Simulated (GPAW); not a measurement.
# How the form of the self-energy moves the gap of BiOBr (P4/nmm)

Wanted: the gap of BiOBr (P4/nmm) under several approximations, with cost.

Main program and level: GPAW 26.7.0; LDA and many-body steps on it, plane waves.

The database entry behind the starting cell differs from later determinations by our own check (0.1 to 0.3 % short, probably kX units), so it need not match the best structure at ambient conditions.

### 1. The structure

It takes space group P4/nmm (No. 129, tetragonal). Conventional cell: a = 3.916 Å, b = 3.916 Å, c = 8.077 Å, α = 90.00°, β = 90.00°, γ = 90.00°. Nearest to Bi lie 4 O at 2.32 Å and 4 Br at 3.18 Å. Br has 4 Bi at 3.18 Å nearest. Nearest to O lie 4 Bi at 2.32 Å. Farther neighbours and most contacts between anions are not listed.

Structure file:

```cif
data_structure
_symmetry_space_group_name_H-M 'P 1'
_symmetry_Int_Tables_number 1
_cell_length_a 3.9160
_cell_length_b 3.9160
_cell_length_c 8.0770
_cell_angle_alpha 90.000
_cell_angle_beta 90.000
_cell_angle_gamma 90.000
_cell_volume 123.86
loop_
_atom_site_label
_atom_site_type_symbol
_atom_site_fract_x
_atom_site_fract_y
_atom_site_fract_z
_atom_site_occupancy
Bi1 Bi 0.00000 0.50000 0.15400 1
Bi2 Bi 0.50000 0.00000 0.84600 1
Br3 Br 0.00000 0.50000 0.65300 1
Br4 Br 0.50000 0.00000 0.34700 1
O5 O 0.00000 0.00000 0.00000 1
O6 O 0.50000 0.50000 0.00000 1
```

The cell and positions come from the Crystallography Open Database and are kept as given unless a step says otherwise. Spin-orbit coupling is left out unless a step names it.

### 2. Empty states on the mesh, 4×4×2 mesh, 291 bands

This step: GPAW 26.7.0; DFT, LDA, plane waves, PAW.

The sums over transitions need many empty states on a uniform mesh; this step solves for them.

Input file run.py:

```python
import json
import numpy as np
from gpaw.mpi import world
from gpaw import GPAW

calc = GPAW('gs.gpw').fixed_density(kpts={'size': (4, 4, 2), 'gamma': True},
    nbands=339,
    convergence={'bands': 291},
    txt='nscf.txt')
calc.write('full.gpw', mode='all')
res = {}
kpts = calc.get_ibz_k_points()
res['kpts'] = kpts
res['eigenvalues'] = [calc.get_eigenvalues(kpt=k) for k in range(len(kpts))]
res['n_electrons'] = calc.get_number_of_electrons()

if world.rank == 0:
    with open('result.json', 'w') as f:
        json.dump(res, f, default=lambda x: x.tolist())
```

Command:

```sh
> mpirun -n 8 gpaw python run.py
```

Numbers of over 12 decimals in the logs are rounded to 6 here.

Log:

```text
Diagonalizing LCAO Hamiltonian
Converting LCAO to pw mode
convergence criteria:
- Maximum integral of absolute [eigenst]ate change: 4e-08 eV^2 / valence electron
maximum number of iterations: 100

SCF iterations
|iter     |     time |      energy | eigst |  dens |
|iter:   1|  |             | +4.37 |       |
|iter:   2|  |             | +3.21 |       |
|iter:   3|  |             | +2.23 |       |
[...]
|iter:  15|  |             | -6.91 |       |
|iter:  16|  |             | -7.31 |       |
|iter:  17|  |             | -7.54c|       |
SCF steps: 17
  __  _  _
 | _ |_)|_||  |
 |__||  | ||/\| - 26.7.0

Input parameters:
  mode=PW(ecut=600.0),
  convergence={'bands': 291},
  gpts=array([24, 24, 48]),
  kpts=MonkhorstPack(size=(4, 4, 2), gamma=True),
  maxiter=100,
  nbands=339,
  occupations=Occupations(name='fermi-dirac', width=0.001, fixmagmom=False),
  parallel={},
  xc=XC(name='LDA')
# Writing to full.gpw (mode='all')
  [... matrices ...]

timing:  # [seconds]
  Total: 0.332  # ━━━━━━━━━━━━━━━━━━━━━━━━━━━━━━━━━━━━━━━━━━━━━━━━━━━━━━━━━━━
```

It took 91 s on 8 MPI ranks of Intel Xeon Platinum 8259CL at 2.50GHz (Skylake/Cascade Lake), shared host; peak memory 2.1 GiB.

This step gave:

| Item | Value |
| --- | --- |
| gap | 2.139 eV |
| k of the valence top | 0.5, 0, 0.5 |
| k of the conduction bottom | 0, 0, 0.5 |
| least direct gap | 2.192 eV |
| k points computed | 12 |
| lowest point of the top converged band, above the valence top | 87.5167 eV |

On this mesh the gap is 2.139 eV.

### 3. G0W0, Godby-Needs plasmon pole

G0W0 replaces the xc potential by the self-energy, built once from these orbitals. Only a window of levels is corrected, while the sums run over the empty bands that the input names.

This step: G0W0 with a vertex from the rALDA kernel on LDA, plane waves, PAW.

Input file run.py:

```python
import json
import numpy as np
from gpaw.mpi import world
from gpaw.response.g0w0 import G0W0

gw = G0W0('full.gpw',
    filename='gw',
    kpts=[0, 1, 7],
    bands=(26, 30),
    ecut=100,
    nbands=281,
    integrate_gamma='WS',
    ppa=True,
    xc='rALDA',
    fxc_mode=None,
    fxc_modes=['GWP', 'GWS', 'GWG'],
    do_GW_too=True)
gw.calculate()
res = {mode: {k: v for k, v in r.items() if k != 'sigma_eskwn'}
       for mode, r in gw.all_results.items()}

if world.rank == 0:
    with open('result.json', 'w') as f:
        json.dump(res, f, default=lambda x: x.tolist())
```

Command:

```sh
> mpirun -n 8 gpaw python run.py
```

Log:

```text
Using integrator: PointIntegrator
FrequencyGridDescriptor(from 0.000+0.000j to 0.000+27.211j eV, 2 points)
Nonperiodic BCs:  [False False False]
Using integrator: PointIntegrator
FrequencyGridDescriptor(from 0.000+0.000j to 0.000+27.211j eV, 2 points)
Nonperiodic BCs:  [False False False]
  ___  _ _ _
 |   || | | |
 | | || | | |
 |__ ||_____|
 |___|

BZ k-points: Symmetries present (total): 8

  [... matrices ...]
32 k-points: 4 x 4 x 2 Monkhorst-Pack grid + [1/8,1/8,1/4]
12 k-points in the irreducible part of the Brillouin zone
       k-points in crystal coordinates                weights
   0:     0.00000000    0.00000000    0.00000000          1/32
   1:     0.00000000    0.00000000    0.50000000          1/32
   2:     0.25000000    0.00000000    0.00000000          4/32
   3:     0.25000000    0.00000000    0.50000000          4/32
   4:     0.25000000    0.25000000    0.00000000          4/32
   5:     0.25000000    0.25000000    0.50000000          4/32
   6:     0.50000000    0.00000000    0.00000000          2/32
   7:     0.50000000    0.00000000    0.50000000          2/32
   8:     0.50000000    0.25000000    0.00000000          4/32
   9:     0.50000000    0.25000000    0.50000000          4/32
          ...
  11:     0.50000000    0.50000000    0.50000000          1/32

Distributing spins, k-points and bands (1 x 3 x 4) over 8 processes
Number of blocks: 1

Quasi particle states:
k-points (IBZ indices): [0, 1, 7]
Band range: (26, 30)
  [... matrices ...]
Computational parameters:
Plane wave cut-off: 100 eV
Number of bands: 281
Coulomb cutoff: None
Broadening: 0.1 eV

fxc modes: GW, GWG, GWP, GWS
Kernel: rALDA
Using Godby-Needs plasmon-pole approximation:
  Fitting energy: i*E0, E0 = 1.000 Hartree
Summing all q:

Calculating screened Coulomb potential
No Coulomb truncation
FrequencyGridDescriptor(from 0.000+0.000j to 0.000+27.211j eV, 2 points)
Removing empty qpoint cache files...

Calculating chi0 body with:
    Ground state adapter containing:
    Number of spins: 1
    Number of kpoints: 32
    Number of irreducible kpoints: 12
    Number of completely occupied states: 28
    Number of partially occupied states: 28
    Occupied states memory: 11.8125 M / cpu

    Linear response parametrization:
    q_c: [0.0, 0.0, 0.0]
    Number of frequency points: 2
    Planewave cutoff: 100.0
    Number of bands: 281
    Number of planewaves: 281
    Broadening (eta): 1e-06
    comm.size: 8
    kncomm.size: 8
    blockcomm.size: 1

    Memory estimate of potentially large arrays:
        chi0_wGG: 2.409698 M / cpu
Integrating chi0 body.

Symmetries of q_c:
    Direct symmetries (Uq -> q): 8
    Indirect symmetries (TUq -> q): 8
In total 16 allowed symmetries.

  [... matrices ...]
12 groups of equivalent kpoints. 62.5% reduction.

Integral kind: response function
Integrating chi0 head and wings.

Symmetries of q_c:
    Direct symmetries (Uq -> q): 8
    Indirect symmetries (TUq -> q): 8
In total 16 allowed symmetries.

  [... matrices ...]
12 groups of equivalent kpoints. 62.5% reduction.

Integral kind: response function wings
Calculating rALDA kernel at 100.0 eV cutoff
q point 0 complete
q point 1 complete
q point 2 complete
q point 3 complete
q point 4 complete
q point 5 complete
[...]
q point 9 complete
q point 10 complete
q point 11 complete

Calculating chi0 body with:
    Ground state adapter containing:
[... the further q-points ...]

Results:
f:      Occupation numbers
eps:     KS-eigenvalues [eV]
vxc:     KS vxc [eV]
exx:     Exact exchange [eV]
sigma:   Self-energies [eV]
dsigma:  Self-energy derivatives
Z:       Renormalization factors
qp:      QP-energies [eV]

k-point 0 (0): (0.000, 0.000, 0.000)                GWP
band       f     eps     vxc     exx   sigma  dsigma       Z      qp
                                                                  GWP
  26   1.000   3.649 -16.363 -19.580   2.610  -0.285   0.778   3.177
  27   1.000   3.728 -15.997 -18.603   2.086  -0.268   0.789   3.318
  28   0.000   6.666 -14.854 -10.534  -3.435  -0.227   0.815   7.388
  29   0.000   7.574 -15.120 -10.881  -3.307  -0.234   0.810   8.330
                                                                  GWS
  26   1.000   3.649 -16.363 -19.580   2.839  -0.252   0.798   3.347
  27   1.000   3.728 -15.997 -18.603   2.396  -0.238   0.808   3.558
[...]
GWG
[...]
GW
[...]
k-point 1 (1): (0.000, 0.000, 0.500)                GWP
band       f     eps     vxc     exx   sigma  dsigma       Z      qp
                                                                  GWP
[...]
GWS
[...]
GWG
[...]
GW
[...]
k-point 2 (7): (0.500, 0.000, 0.500)                GWP
band       f     eps     vxc     exx   sigma  dsigma       Z      qp
                                                                  GWP
[...]
GWS
[...]
GWG
[...]
GW
[...]
27   1.000   4.338 -18.227 -20.998   2.533  -0.270   0.787   4.151
  28   0.000   8.479 -15.437 -10.990  -3.319  -0.231   0.812   9.396
  29   0.000   8.479 -15.437 -10.989  -3.318  -0.231   0.812   9.396
```

Elapsed: 27 min, on 8 MPI ranks; peak memory 21 GiB; 3.6 h of CPU time.

This step gave:

* gap with the vertex in the polarisability: 2.895 eV
* gap with the vertex in the self-energy: 3.253 eV
* gap with the vertex in both: 3.144 eV
* G0W0 gap on the points computed: 3.020 eV
* least direct G0W0 gap on the computed points: 3.305 eV
* Z at the valence top: 0.7873
* Z at the conduction bottom: 0.8240
* starting gap on the mesh: 2.139 eV
* k of the valence top: 0.5, 0, 0.5
* k of the conduction bottom: 0, 0, 0.5

The gap on the mesh goes from 2.14 eV to 3.02 eV, a correction of +0.88 eV.

### 4. G0W0 with rALDA vertex

Edit run.py of step 3 so:

```diff
@@ -9,4 +9,4 @@
     bands=(26, 30),
-    ecut=100,
-    nbands=281,
+    ecut=60,
+    nbands=130,
     integrate_gamma='WS',
@@ -14,5 +14,3 @@
     xc='rALDA',
-    fxc_mode=None,
-    fxc_modes=['GWP', 'GWS', 'GWG'],
-    do_GW_too=True)
+    fxc_mode='GWG')
 gw.calculate()
```

Command:

```sh
> mpirun -n 8 gpaw python run.py
```

Log:

```text
Using integrator: PointIntegrator
FrequencyGridDescriptor(from 0.000+0.000j to 0.000+27.211j eV, 2 points)
Nonperiodic BCs:  [False False False]
Using integrator: PointIntegrator
FrequencyGridDescriptor(from 0.000+0.000j to 0.000+27.211j eV, 2 points)
Nonperiodic BCs:  [False False False]
  ___  _ _ _
 |   || | | |
 | | || | | |
 |__ ||_____|
 |___|

BZ k-points: Symmetries present (total): 8

  [... matrices ...]
32 k-points: 4 x 4 x 2 Monkhorst-Pack grid + [1/8,1/8,1/4]
12 k-points in the irreducible part of the Brillouin zone
       k-points in crystal coordinates                weights
   0:     0.00000000    0.00000000    0.00000000          1/32
   1:     0.00000000    0.00000000    0.50000000          1/32
   2:     0.25000000    0.00000000    0.00000000          4/32
[...]
9:     0.50000000    0.25000000    0.50000000          4/32
          ...
  11:     0.50000000    0.50000000    0.50000000          1/32

Distributing spins, k-points and bands (1 x 3 x 4) over 8 processes
Number of blocks: 1

Quasi particle states:
k-points (IBZ indices): [0, 1, 7]
Band range: (26, 30)
  [... matrices ...]
Computational parameters:
Plane wave cut-off: 60 eV
Number of bands: 130
Coulomb cutoff: None
Broadening: 0.1 eV

fxc modes: GWG
Kernel: rALDA
Using Godby-Needs plasmon-pole approximation:
  Fitting energy: i*E0, E0 = 1.000 Hartree
Summing all q:

Calculating screened Coulomb potential
No Coulomb truncation
FrequencyGridDescriptor(from 0.000+0.000j to 0.000+27.211j eV, 2 points)
Removing empty qpoint cache files...

Calculating chi0 body with:
    Ground state adapter containing:
    Number of spins: 1
    Number of kpoints: 32
    Number of irreducible kpoints: 12
    Number of completely occupied states: 28
[...]
comm.size: 8
    kncomm.size: 8
    blockcomm.size: 1

    Memory estimate of potentially large arrays:
        chi0_wGG: 0.695831 M / cpu
Integrating chi0 body.

Symmetries of q_c:
    Direct symmetries (Uq -> q): 8
    Indirect symmetries (TUq -> q): 8
In total 16 allowed symmetries.

  [... matrices ...]
12 groups of equivalent kpoints. 62.5% reduction.

Integral kind: response function
Integrating chi0 head and wings.

Symmetries of q_c:
    Direct symmetries (Uq -> q): 8
    Indirect symmetries (TUq -> q): 8
In total 16 allowed symmetries.

  [... matrices ...]
12 groups of equivalent kpoints. 62.5% reduction.

Integral kind: response function wings
Calculating rALDA kernel at 60.0 eV cutoff
q point 0 complete
q point 1 complete
q point 2 complete
[...]
q point 10 complete
q point 11 complete

Calculating chi0 body with:
    Ground state adapter containing:
[... the further q-points ...]

Results:
f:      Occupation numbers
eps:     KS-eigenvalues [eV]
vxc:     KS vxc [eV]
exx:     Exact exchange [eV]
sigma:   Self-energies [eV]
dsigma:  Self-energy derivatives
Z:       Renormalization factors
qp:      QP-energies [eV]

k-point 0 (0): (0.000, 0.000, 0.000)                GWG
band       f     eps     vxc     exx   sigma  dsigma       Z      qp
                                                                  GWG
  26   1.000   3.649 -16.363 -19.580   3.043  -0.258   0.795   3.510
  27   1.000   3.728 -15.997 -18.603   2.589  -0.243   0.804   3.714
  28   0.000   6.666 -14.854 -10.534  -2.845  -0.200   0.834   7.896
[...]
k-point 1 (1): (0.000, 0.000, 0.500)                GWG
band       f     eps     vxc     exx   sigma  dsigma       Z      qp
                                                                  GWG
[...]
k-point 2 (7): (0.500, 0.000, 0.500)                GWG
band       f     eps     vxc     exx   sigma  dsigma       Z      qp
                                                                  GWG
[...]
28   0.000   8.479 -15.437 -10.990  -2.818  -0.215   0.823   9.820
  29   0.000   8.479 -15.437 -10.989  -2.818  -0.215   0.823   9.820
```

The job ended after 5.5 min (8 MPI ranks; peak memory 11 GiB; 44 min of CPU time).

Numbers from this step:

```
quasiparticle gap on the points computed              : 3.088 eV
least direct quasiparticle gap on the computed points : 3.336 eV
Z at the valence top                                  : 0.7950
Z at the conduction bottom                            : 0.8351
starting gap on the mesh                              : 2.139 eV
k of the valence top                                  : 0.5, 0, 0.5
k of the conduction bottom                            : 0, 0, 0.5
```

Against G0W0 in GPAW (4×4×2 mesh, 281 bands, screening to 100 eV, Godby-Needs plasmon pole), the gap moves by +0.067 eV.

### 5. The runs together

Times are wall times on 8 MPI ranks of Intel Xeon Platinum 8259CL at 2.50GHz (Skylake/Cascade Lake), shared host, good to a factor of about two.

```csv
run,mesh,bands,screening cutoff (eV),DFT gap (eV),gap on the mesh (eV),direct (eV),time
"G0W0, Godby-Needs plasmon pole",4×4×2,281,100,2.139,3.020,3.305,27 min
G0W0 with rALDA vertex,4×4×2,130,60,2.139,3.088,3.336,5.5 min
```

### 6. Outcome

| Quantity | Value |
| --- | --- |
| G0W0, Godby-Needs plasmon pole | 3.020 eV |
| G0W0 with rALDA vertex | 3.088 eV |
| known limits | not at the basis limit; no spin-orbit coupling; coarse k mesh |

What this shows: G0W0 with rALDA vertex: +0.067 eV against G0W0, Godby-Needs plasmon pole, at other bands or cutoff, so not like for like. With the rALDA kernel as a vertex the gap is 2.89 eV (in the polarisability), 3.25 eV (in the self-energy) and 3.14 eV (in both), against 3.02 eV without. Bands and cutoff are finite, so the gap is not at the basis limit. The miss can reach some tenths of an eV and take either sign; the mesh is an error of its own. These stock PAW sets were not made for GW; the filled d or f shell of Br lies in the frozen core, which bears on start and correction. In the G0W0 runs levels were corrected at 3 k points alone, so a gap called «on the mesh» is the least over those, and an edge elsewhere would be missed. The 4×4×2 mesh is coarse for this cell, which bears on the long-range parts of exchange and screening. Where an edge is built on 6p states of lead, bismuth or thallium, scalar-relativistic gaps usually stand too wide, by a few tenths to over one eV. The many-body steps are scalar-relativistic: spin-orbit coupling is not in them.

[Paths, hosts, dates, memory and timing lines, banners, echoed tables and standing remarks are left out of the program output.]

[Logs are printed without paths, hosts, clocks, repeated set-up lines and the standing remarks that a program may print on its own settings, such as how far it seeks lower states.]

[Runs of the session that timed out or met a known fault of the program may be left out.]

[Hosts, paths, dates, database ids (printed as entryN), source tags and the programs' standing remarks are cut or masked in the printed files.]
